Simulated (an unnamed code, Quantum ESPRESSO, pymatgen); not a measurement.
## Which functional reproduces the cell of SiO2 (Cristobalite)?

A determination of SiO2 (Cristobalite) (doi:10.1063/1.334545, 1985; from the Crystallography Open Database) has the symmetry P4_12_12 by its coordinates and, in the standard setting, a = 4.9709 Å, c = 6.9278 Å, at 296 K. Of 3 other database entries left by a screen for date, conditions and known doubts (one for each paper, copies merged, outliers from papers on other subjects dropped), 2 agree within 0.3 % on the edges; their volumes differ by 0.0 to +0.7 %. The database also has entries of this formula in P4_2/mnm, P3_221 and C2/c, which weren't examined. The calculations give a static lattice, without the thermal and zero-point expansion that the measured cell holds, so a cell somewhat smaller than measured can be the better one. How near does each level of theory come, and at what cost?

Program: the unnamed code. Level of theory: plane-wave DFT, scalar-relativistic, without spin-orbit coupling; levels PBE, PBE-D4 and r2SCAN-D4, program as each step says. Results are calculated unless marked as measured.

Report form: the programs' logs are mostly left out.

## 1. Starting point

Symmetry: P4_12_12, No. 92, tetragonal system. The conventional cell has a = 4.971 Å, b = 4.971 Å, c = 6.928 Å, α = 90.00°, β = 90.00°, γ = 90.00°. Nearest to Si lie 4 O at 1.60 to 1.61 Å. O has 2 Si at 1.60 to 1.61 Å nearest. Farther neighbours and most contacts between anions are not listed.

## 2. PBE, the base run

The work starts with PBE at the base settings of this series. The cutoff is 420 eV.

Input file input.yaml:

```yaml
crystal:
  lattice:
    - [4.9709, 0.0, 0.0]
    - [0.0, 4.9709, 0.0]
    - [0.0, 0.0, 6.9278]
  atoms:
    - { symbol: Si, position: [0.3005, 0.3005, 0.0] }
    - { symbol: Si, position: [0.1995, 0.8005, 0.25] }
    - { symbol: Si, position: [0.6995, 0.6995, 0.5] }
    - { symbol: Si, position: [0.8005, 0.1995, 0.75] }
    - { symbol: O, position: [0.2392, 0.1037, 0.1786] }
    - { symbol: O, position: [0.3963, 0.7392, 0.4286] }
    - { symbol: O, position: [0.7608, 0.8963, 0.6786] }
    - { symbol: O, position: [0.6037, 0.2608, 0.9286] }
    - { symbol: O, position: [0.7392, 0.3963, 0.5714] }
    - { symbol: O, position: [0.8963, 0.7608, 0.3214] }
    - { symbol: O, position: [0.2608, 0.6037, 0.0714] }
    - { symbol: O, position: [0.1037, 0.2392, 0.8214] }
kpoints:
  mp_grid: { grid: [6, 6, 4] }
scf:
  occupations: { method: fermi_dirac, width: 0.05 }
hamiltonian:
  xc: pbe
  pseudopotentials: { kind: paw, paw: { folder: soft_1 } }
relax:
  f_tol: 0.01
  max_steps: 60
  cell: { stress_tol: 0.02 }
output:
  forces: true
  stress: true
  write_density: true
  write_potential: true
  elf: true
  volumetric_format: npy
```

Started as:

```console
$ dft run input.yaml --threads 4 --pin off --max-ram 8192MiB --backend cpu --events-out ev --progress --plain --runs-dir out
```

Elapsed: 36 s, on 4 threads of AMD EPYC 9B14 (Zen 4), shared host; peak memory 0.66 GiB.

The steps of the relaxation:

```tsv
step	energy less that of the first step (eV)	largest force component (eV/Å)	pressure (GPa)	volume (Å³)
1	0.0000	0.4175	7.85	171.18
2	-0.1257	0.2356	3.96	175.32
3	-0.1687	0.0652	0.16	179.99
4	-0.1685	0.0102	0.01	180.50
5	-0.1686	0.0053	0.00	180.51
6	-0.1685	0.0005	0.00	180.54
7*	-0.1942	0.0006	0.25	180.54
8	-0.1930	0.0019	0.08	182.03
9	-0.1913	0.0117	0.09	182.98
10	-0.1910	0.0003	0.00	183.17
11*	-0.1965	0.0005	0.02	183.17
12	-0.1961	0.0002	0.00	183.38
13*	-0.1964	0.0002	0.00	183.38
```

Relaxation steps marked * repeat the geometry before them on a plane-wave basis chosen anew for their cell, so energy and pressure can jump there.

Forces are held to the 8 operations that the run works with; a distortion that breaks them can't arise in this run.

```tsv
conventional cell, symmetrised	before	after	change
a (Å)	4.971	5.083	+2.2 %
b (Å)	4.971	5.083	+2.2 %
c (Å)	6.928	7.098	+2.5 %
volume (Å³/atom)	14.27	15.28	+7.1 %
```

The atoms that moved most (Å, as changes of fractional coordinates times the final cell):

```tsv
atom	dx	dy	dz	length
O12	-0.050	0.010	0.030	0.059
O8	-0.050	-0.010	-0.030	0.059
O9	0.010	0.050	0.030	0.059
O7	-0.010	0.050	-0.030	0.059
O5	0.010	-0.050	-0.030	0.059
O11	-0.010	-0.050	0.030	0.059
O6	0.050	0.010	-0.030	0.059
O10	0.050	-0.010	0.030	0.059
```

Conventional cell: a = 5.0827 Å (+2.25 %), c = 7.0982 Å (+2.46 %); volume 15.282 Å³ an atom.

PBE: volume error +7.1 %.

ELF in the ac plane at fractional y = 0.241, with atoms of Si and O within 0.2 Å of it. It is the smooth field of the valence electrons, not physical close to the nuclei.

Ten even steps from '0' (0.00) to '9' (0.83), each cell a mean:
```
67741499799403
99983498589426
85894279998349
85894137885249
99983012432238
68862000233313
13430001367641
00000002578752
00000002578752
00000001467642
00000000134320
00011000011100
02444200000000
14777520000000
36888630000000
36898730000000
25788621232000
02455225776200
12212279998300
```
Columns run along a (5.1 Å), rows up along c (7.1 Å). Atoms in or near the plane, at fractional coordinates: Si at (0.79, 0.75), O at (0.59, 0.92), O at (0.09, 0.83).

Electrostatic potential energy in the ac plane at fractional y = 0.241, with atoms of Si and O within 0.2 Å of it. With pseudopotentials it is smooth inside the atoms' cores, unlike the true potential.

Ten even steps from '0' (-34 eV) to '9' (9 eV), each cell a mean:
```
87301030016999
52332450005788
00057784123346
00069998730103
43589999721413
88999999730105
89999999874347
99999999987788
99999999998999
99999999999999
99999999999999
99999999999999
99999999999999
99999999999999
99989999999999
99867899999999
98755689999999
98510168999999
97212046479999
```
Columns run along a (5.1 Å; values clipped at the 3rd and 97th percentile), rows up along c (7.1 Å). Atoms in or near the plane, at fractional coordinates: Si at (0.79, 0.75), O at (0.59, 0.92), O at (0.09, 0.83).

## 3. PBE (QE, GBRV)

PBE is run once more in Quantum ESPRESSO, as an independent check.

Input file pw.in:

```
&control
  calculation = 'vc-relax'
  pseudo_dir = './'
  outdir = './tmp'
  disk_io = 'none'
  tstress = .true.
  tprnfor = .true.
  forc_conv_thr = 3.89e-04
  etot_conv_thr = 1.0e-4
  nstep = 60
/
&system
  ibrav = 0
  nat = 12
  ntyp = 2
  ecutwfc = 40
  ecutrho = 240
  occupations = 'smearing'
  smearing = 'fd'
  degauss = 0.00367
/
&electrons
  conv_thr = 6.0e-08
  mixing_beta = 0.4
  electron_maxstep = 120
/
&ions
/
&cell
  press_conv_thr = 0.15
/
ATOMIC_SPECIES
  Si 28.085 si_pbe_v1.uspp.F.UPF
  O 15.999 o_pbe_v1.2.uspp.F.UPF
CELL_PARAMETERS angstrom
  4.97090000 0.00000000 0.00000000
  0.00000000 4.97090000 0.00000000
  0.00000000 0.00000000 6.92780000
ATOMIC_POSITIONS crystal
  Si 0.30050000 0.30050000 0.00000000
  Si 0.19950000 0.80050000 0.25000000
  Si 0.69950000 0.69950000 0.50000000
  Si 0.80050000 0.19950000 0.75000000
  O 0.23920000 0.10370000 0.17860000
  O 0.39630000 0.73920000 0.42860000
  O 0.76080000 0.89630000 0.67860000
  O 0.60370000 0.26080000 0.92860000
  O 0.73920000 0.39630000 0.57140000
  O 0.89630000 0.76080000 0.32140000
  O 0.26080000 0.60370000 0.07140000
  O 0.10370000 0.23920000 0.82140000
K_POINTS automatic
  6 6 4 0 0 0
```

Started as:

```console
$ OMP_NUM_THREADS=1 mpirun -n 4 pw.x -nk 4 -in pw.in > pw.x.log
```

Conventional cell: a = 5.0689 Å (+1.97 %), c = 7.0693 Å (+2.04 %); volume 15.136 Å³ an atom.

PBE (QE, GBRV): volume error +6.1 %, against +7.1 % for PBE; the edges move by 0.41 % at most; the session doesn't test why, and the cutoff of that run wasn't checked.

## 4. PBE-D4

A dispersion term is added to PBE, to see how much it pulls the cell in. D4 scales its coefficients with the atomic charges, which D3 doesn't.

Changes to input.yaml since step 2:

```diff
@@ -25,2 +25,3 @@
   pseudopotentials: { kind: paw, paw: { folder: soft_1 } }
+  dispersion: d4
 relax:
@@ -32,5 +33 @@
   stress: true
-  write_density: true
-  write_potential: true
-  elf: true
-  volumetric_format: npy
```

Started as:

```console
$ dft run input.yaml --threads 4 --pin off --max-ram 8192MiB --backend cpu --events-out ev --progress --plain --runs-dir out
```

The job ended after 25 s (4 threads; peak memory 0.61 GiB; 95 s of CPU time).

Conventional cell: a = 4.9330 Å (-0.76 %), c = 6.7932 Å (-1.94 %); volume 13.776 Å³ an atom.

PBE-D4: volume error -3.4 %, against +7.1 % for PBE; the edges move by 4.30 % at most.

## 5. r2SCAN-D4

r2SCAN-D4 changes the functional and adds a dispersion term at once. The cutoff is 500 eV.

Changes to input.yaml since step 4:

```diff
@@ -23,3 +23,3 @@
 hamiltonian:
-  xc: pbe
+  xc: r2scan
   pseudopotentials: { kind: paw, paw: { folder: soft_1 } }
```

The job ended after 38 s (4 threads; peak memory 0.92 GiB).

The PAW files were generated with PBE; the program regenerates their frozen core for this functional.

Conventional cell: a = 4.9178 Å (-1.07 %), c = 6.7889 Å (-2.01 %); volume 13.682 Å³ an atom.

r2SCAN-D4: volume error -4.1 %, against +7.1 % for PBE; the edges move by 4.36 % at most.

## 6. Side by side

```tsv
run	Δa (%)	Δc (%)	c/a	ΔV (%)	largest atom shift from the start (Å)	wall time
PBE	+2.25	+2.46	1.3965	+7.1	0.059	36 s
PBE (QE, GBRV)	+1.97	+2.04	1.3946	+6.1	0.035	–
PBE-D4	-0.76	-1.94	1.3771	-3.4	0.144	25 s
r2SCAN-D4	-1.07	-2.01	1.3805	-4.1	0.115	38 s
```

The measured c/a is 1.3937. Shifts are changes of fractional coordinates times the final cell. The unnamed code times are on 4 threads of AMD EPYC 9B14 (Zen 4), shared host.

## 7. What came out

```json
{
 "measured volume": "14.265 Å³ an atom",
 "range over the levels shown, base settings": "-4.1 to +7.1 %",
 "a, PBE-D4": "4.9330 Å (measured 4.9709 Å)",
 "c, PBE-D4": "6.7932 Å (measured 6.9278 Å)"
}
```

**Reading.** Among the levels shown here at base settings, second runs of a level in another program or with other potentials apart, nearest the measured volume is PBE-D4 (-3.4 %) and furthest PBE (+7.1 %). Thermal and zero-point motion add to the measured volume, from a few tenths of a percent in stiff or open networks to a few percent in soft salts, soft metals and crystals of the lightest elements, and a static lattice lacks it, so the fair target lies somewhat below the measured value, by an amount that wasn't calculated. The other entries differ from the reference by up to 0.7 % in volume. The order among levels that lie close together is therefore not settled, and convergence was looked at for the base level at most. Dispersion changes the volume by -10.6 points in PBE-D4. PBE (QE, GBRV) lands -1.0 points from the PBE run in the unnamed code (single edges by up to 0.4 %); the session doesn't test why, and the cutoff of that run wasn't checked. The error isn't isotropic: the best volume hides -1.9 % on c and -0.8 % on a. No denser mesh or higher cutoff was run at the base level, so convergence in that isn't shown. Among the unnamed-code levels shown, wall times run from 25 s (PBE-D4) to 38 s (r2SCAN-D4); they depend on the number of relaxation steps and on a shared host as well as on the functional. The series held 2 more runs that this account leaves out, of which 1 used unsound settings on purpose. Their results may lie outside the ranges given here.

[Logs are printed without paths, hosts, clocks, repeated set-up lines and the standing remarks that a program may print on its own settings, such as how far it seeks lower states.]

[Hosts, paths, dates, database ids (printed as entryN), source tags and the programs' standing remarks are cut or masked in the printed files.]

[Quantum ESPRESSO's closing line is left out.]

[This study's Quantum ESPRESSO runs used version 7.5.]
